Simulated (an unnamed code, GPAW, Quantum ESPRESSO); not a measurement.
# Monolayer MgCl2: surface electronic structure, part 3 of 3

Wanted: the bands by layer, the work function or ionisation potential, and valence spectra of monolayer MgCl2.

unnamed code, Quantum ESPRESSO 7.5 and GPAW 26.7.0; DFT, LDA, plane-wave PAW, default files, scalar-relativistic (the session's first sound run).

So far. Step 4 (Bands by layer): The largest force component on a free atom is 0.048 eV/Å, a little over the usual target of 0.03 eV/Å.

**10. GPAW with atomic orbitals**

This step: DFT, LDA, PAW datasets of GPAW, numerical atomic orbitals (LCAO), scalar-relativistic (GPAW 26.7.0).

An atomic-orbital basis pays off in large cells; this run shows what it costs in accuracy.

Input file run.py:

```python
import json
import numpy as np
from ase import Atoms
from ase.parallel import paropen
from gpaw import GPAW, PW, FermiDirac, Mixer, MixerDif, setup_paths

atoms = Atoms(['Cl', 'Mg', 'Cl'],
              cell=[[3.933483, 0.0, 0.0], [0.0, 3.933483, 0.0], [0.0, 0.0, 17.661943]],
              scaled_positions=[[0.0, 0.5, 0.57129], [0.5, 0.5, 0.5], [0.5, 0.0, 0.42871]],
              pbc=(True, True, True))
params = dict(mode='lcao',
              xc='LDA',
              kpts={'size': (8, 8, 1), 'gamma': True},
              occupations=FermiDirac(0.02),
              nbands=-8,
              maxiter=200,
              txt='gs.txt',
              basis='dzp',
              h=0.2,
              mixer=Mixer(0.05, 8, 80))
atoms.calc = calc = GPAW(**params)
atoms.get_potential_energy()
ef = calc.get_fermi_level()
nk, ns = len(calc.get_ibz_k_points()), calc.get_number_of_spins()
out = dict(free=atoms.get_potential_energy(force_consistent=True), ef=ef, nel=calc.get_number_of_electrons(), cell=atoms.cell[:], frac=atoms.get_scaled_positions(wrap=False),
           eig=[[calc.get_eigenvalues(k, s) for k in range(nk)] for s in range(ns)], forces=atoms.get_forces(apply_constraint=False))
out['v'] = calc.get_electrostatic_potential().mean(axis=(0, 1))
out['site_potential'] = calc.get_atomic_electrostatic_potentials()
dos = calc.dos(shift_fermi_level=False)
e = ef + np.arange(-30, 12, 0.05)
out['e'], out['dos'] = e - ef, dos.raw_dos(e, width=0.12)
kpts = [[0.5, 0.5, 0.0], [0.475, 0.475, 0.0], [0.45, 0.45, 0.0], [0.425, 0.425, 0.0], ..., [0.5, 0.464286, 0.0]]  # list cut here
bands = calc.fixed_density(kpts=kpts, symmetry='off', txt='bands.txt')
out['band_e'] = [[bands.get_eigenvalues(k, s) for k in range(len(kpts))] for s in range(ns)]
bands.write('bands.gpw', mode='all')
with paropen('out.json', 'w') as f:
    json.dump(out, f, default=lambda a: a.tolist())
```

The run is started by

```
> OMP_NUM_THREADS=1 mpirun -n 4 gpaw python run.py > run.log
```

Numbers from this step:

* free energy: -10.40 eV
* Fermi energy: -3.010 eV
* gap on the k-mesh: 5.343 eV
* ionisation potential, upper face: 8.141 eV
* upper vacuum level less the lowest empty level (Kohn–Sham affinity): 2.798 eV
* ionisation potential, lower face: 8.141 eV

A(k,E), total over k along the path and E. Zero: valence-band maximum.

Values in eV⁻¹, 12 rows by 16 columns, each cell a mean:
```
0.08 0.06 0.06 0.13 0.71 0.87 0.85 0.81 0.85 0.68 0.32 0.21 0.09 0.06 0.06 0.08
0.04 0.03 0.03 0.04 0.09 0.40 0.73 0.59 0.18 0.07 0.05 0.04 0.04 0.03 0.03 0.04
0.03 0.03 0.03 0.03 0.04 0.06 0.08 0.07 0.05 0.03 0.03 0.03 0.03 0.03 0.03 0.03
0.03 0.03 0.03 0.03 0.03 0.04 0.04 0.04 0.04 0.03 0.03 0.03 0.03 0.03 0.03 0.03
0.04 0.04 0.04 0.04 0.05 0.05 0.05 0.05 0.05 0.05 0.05 0.05 0.04 0.04 0.04 0.04
0.07 0.07 0.08 0.09 0.10 0.11 0.12 0.11 0.11 0.10 0.10 0.10 0.09 0.08 0.07 0.07
0.28 0.33 0.46 0.61 0.75 0.92 1.05 0.99 0.88 0.85 0.85 0.84 0.70 0.48 0.33 0.28
2.03 2.09 2.15 2.16 2.13 2.02 1.91 1.96 2.03 2.01 2.00 2.01 2.07 2.17 2.13 2.03
2.07 1.93 1.75 1.70 1.86 2.23 2.43 2.31 1.96 1.86 1.81 1.79 1.88 1.89 1.93 2.07
0.74 0.84 1.13 1.29 1.10 0.71 0.49 0.61 0.97 0.97 0.69 0.59 0.61 0.70 0.78 0.74
0.83 0.76 0.49 0.21 0.13 0.10 0.09 0.09 0.12 0.26 0.59 0.70 0.69 0.71 0.78 0.83
0.09 0.08 0.07 0.06 0.05 0.04 0.04 0.04 0.05 0.06 0.07 0.07 0.07 0.08 0.09 0.09
```
Columns: k along the path (Å⁻¹) from 0 to 2.73; rows upwards: E (eV) from -4.77 to 6.42.

Peaks of A(k,E) at the labelled points: for each region the eleven nearest the zero at most, each over 6 % of that point's highest, and the highest may be left out; weight and spread sum the levels within three half widths or 0.3 eV, so near peaks share levels. Peaks of the spectral function, the first 40 of 43 rows:

```csv
point,weight on,E (eV),A (1/eV),weight near the peak,rms spread of levels (eV)
M,total,-3.25,1.682,1,0
M,total,-1.99,1.917,1,0
M,total,-1.03,3.908,3,0.144
M,total,-0.43,2.022,3,0.285
M,top,-3.25,0.533,0.315,0
M,top,-1.99,0.724,0.388,0
M,top,-1.03,1.167,0.929,0.149
M,top,-0.43,0.764,0.961,0.298
M,middle,-3.25,0.355,0.214,0
M,middle,-1.97,0.203,0.084,0
M,middle,-1.03,1.071,0.752,0.116
Γ,total,-1.57,3.86,3,0.136
Γ,total,-0.67,2.152,3,0.269
Γ,total,-0.11,3.439,3,0.269
Γ,total,5.35,1.656,1,0
Γ,total,6.37,1.655,1,0
Γ,top,-1.57,1.333,0.998,0.13
Γ,top,-0.67,0.671,1.065,0.254
Γ,top,-0.11,1.311,1.065,0.254
Γ,top,5.35,0.442,0.262,0
Γ,top,6.37,0.639,0.391,0
Γ,middle,-1.81,0.7,0.614,0.144
Γ,middle,-1.61,0.669,0.614,0.144
Γ,middle,-0.69,0.498,0.456,0.281
Γ,middle,-0.13,0.362,0.456,0.281
Γ,middle,5.33,0.458,0.284,0
Γ,middle,6.35,0.173,0.098,0
X,total,-3.07,1.68,1,0
X,total,-1.77,2.067,2,0.205
X,total,-1.39,2.197,3,0.405
X,total,-0.79,2.329,3,0.384
X,total,-0.47,2.363,3,0.328
X,total,-0.03,2.02,2,0.224
X,top,-3.07,0.949,0.585,0
X,top,-1.79,0.456,0.252,0.022
X,top,-0.43,0.783,1.217,0.277
X,top,-0.01,1.346,1.099,0.203
X,middle,-3.07,0.337,0.2,0
X,middle,-1.79,0.483,0.388,0.193
X,middle,-1.41,0.347,0.388,0.193
```

From the valence-band maximum. The planar mean, electrostatic potential by z:

```csv
z (Å),"planar mean, electrostatic potential (eV)"
0,8.14
1,8.14
2,8.14
3,8.14
4,8.14
5,8.14
6,8.03
7,3.74
8,-1.33
9,-1.05
10,-6.25
11,6.72
12,8.11
13,8.14
14,8.14
15,8.14
16,8.14
17,8.14
```

The DOS has structure finer than the step of the table below, so its rows give means over 0.5 eV, whole bins alone (the curve runs from -14.4 to 7.93 eV). Peaks (eV: height): -12.67: 11.7, -2.97: 3.44, -1.57: 7.63, -0.87: 7.66, -0.17: 6.71, 7.53: 2.70.

Table of DOS by E, zero at the valence-band maximum; means over each step:

E (eV), DOS (states/eV/cell) and a bar:
```
    -14.0        0.0 
    -13.5        0.0 
    -13.0        3.8 #####################
    -12.5        4.1 #######################
    -12.0        0.0 
    -11.5        0.0 
    -11.0        0.0 
    -10.5        0.0 
    -10.0        0.0 
     -9.5        0.0 
     -9.0        0.0 
     -8.5        0.0 
     -8.0        0.0 
     -7.5        0.0 
     -7.0        0.0 
     -6.5        0.0 
     -6.0        0.0 
     -5.5        0.0 
     -5.0        0.0 
     -4.5        0.0 
     -4.0        0.0 
     -3.5        0.1 #
     -3.0        2.3 #############
     -2.5        1.1 ######
     -2.0        3.1 #################
     -1.5        5.4 ##############################
     -1.0        3.9 ######################
     -0.5        4.6 ##########################
      0.0        3.6 ####################
      0.5        0.0 
      1.0        0.0 
      1.5        0.0 
      2.0        0.0 
      2.5        0.0 
      3.0        0.0 
      3.5        0.0 
      4.0        0.0 
      4.5        0.0 
      5.0        0.0 
      5.5        0.3 ##
      6.0        0.5 ###
      6.5        1.2 #######
      7.0        1.3 #######
      7.5        1.9 ###########
```

Levels are drawn here with a half width of 0.2 eV, so heights of A(k,E) don't compare between steps with other widths.

**11. Cross-check between programs**

Same cell, functional and SCF mesh; potentials, basis and cutoffs are each program's own. Levels count from each run's own zero. The LCAO run uses a double-zeta polarised basis, which isn't converged: its levels can miss those of plane waves by tenths of an eV or more, filled ones included.

```csv
quantity,unnamed code,QE,GPAW,GPAW LCAO
"ionisation potential, upper face (eV)",8.21,8.22,8.21,8.14
level at M (eV),-1.78,-1.78,-1.78,-1.99
level at M (eV),-1.37,-1.37,-1.37,-1.32
level at M (eV),-0.90,-0.90,-0.90,-1.01
level at M (eV),-0.39,-0.39,-0.39,-0.41
level at Γ (eV),-1.77,-1.77,-1.77,-1.84
level at Γ (eV),-1.37,-1.37,-1.37,-1.55
level at Γ (eV),-0.63,-0.63,-0.63,-0.68
level at Γ (eV),-0.06,-0.06,-0.06,-0.11
level at X (eV),-1.20,-1.20,-1.20,-1.38
level at X (eV),-0.76,-0.76,-0.76,-0.80
level at X (eV),-0.39,-0.39,-0.39,-0.45
level at X (eV),0.00,0.00,0.00,0.00
```

**12. Outcome**

| Property | Result |
| --- | --- |
| ionisation potential | 8.21 eV |
| electron affinity (Kohn–Sham) | 3.03 eV |

In words: The valence top of monolayer MgCl2 lies 8.21 eV below the vacuum and the lowest empty level 3.03 eV. The gap on the path is indirect, from X to Γ. The scalar-relativistic gap is 0.67 eV wider than in the crystal as given, the usual direction, since the bands that disperse along the stacking narrow in few sheets; relaxation of the sheet may add to it. At 21.2 eV the valence spectrum has its highest listed peaks within 10.8 eV at 0.5 eV (Cl 3p) and 1.4 eV (Cl 3p). At 1486.7 eV the valence spectrum has its highest listed peaks within 13 eV at 0.6 eV (Cl 3p), 1.4 eV (Cl 3p) and 12.6 eV (Cl 3s). The shell named is the one with most of the intensity, cross sections included, not always the one with most states there. In the main run, from 1486.7 eV towards hard X-rays the Cl 3s share grows by 31 points, as its cross section falls more slowly with photon energy than those of the shells it gains on. The plane-wave programs agree on the ionisation potential, upper face to 0.01 eV. Over the 12 levels in this table, those of QE differ from the unnamed code's by 0.001 eV on average and 0.002 eV at most, matching each to the nearest level within 0.3 eV. Over the 12 levels in this table, those of GPAW differ from the unnamed code's by 0.001 eV on average and 0.003 eV at most, matching each to the nearest level within 0.3 eV. Over the 12 levels in this table, those of GPAW LCAO differ from the unnamed code's by 0.086 eV on average and 0.210 eV at most, matching each to the nearest level within 0.3 eV. The structure comes from a computed Materials Project entry, not from a measurement. The in-plane lattice is the parent's, not this functional's own, and band edges are sensitive to such strain. The affinity uses the Kohn–Sham gap, which is too small, so the true affinity is lower and the true ionisation potential usually higher.

[Logs are printed without paths, hosts, clocks, repeated set-up lines and the standing remarks that a program may print on its own settings, such as how far it seeks lower states.]

[Hosts, paths, dates, database ids (printed as entryN), source tags and the programs' standing remarks are cut or masked in the printed files.]

[Maps of the electrostatic potential energy from the unnamed code leave out the sawtooth potential of an applied field or a dipole correction, so their vacuum need not be flat; work functions include it.]
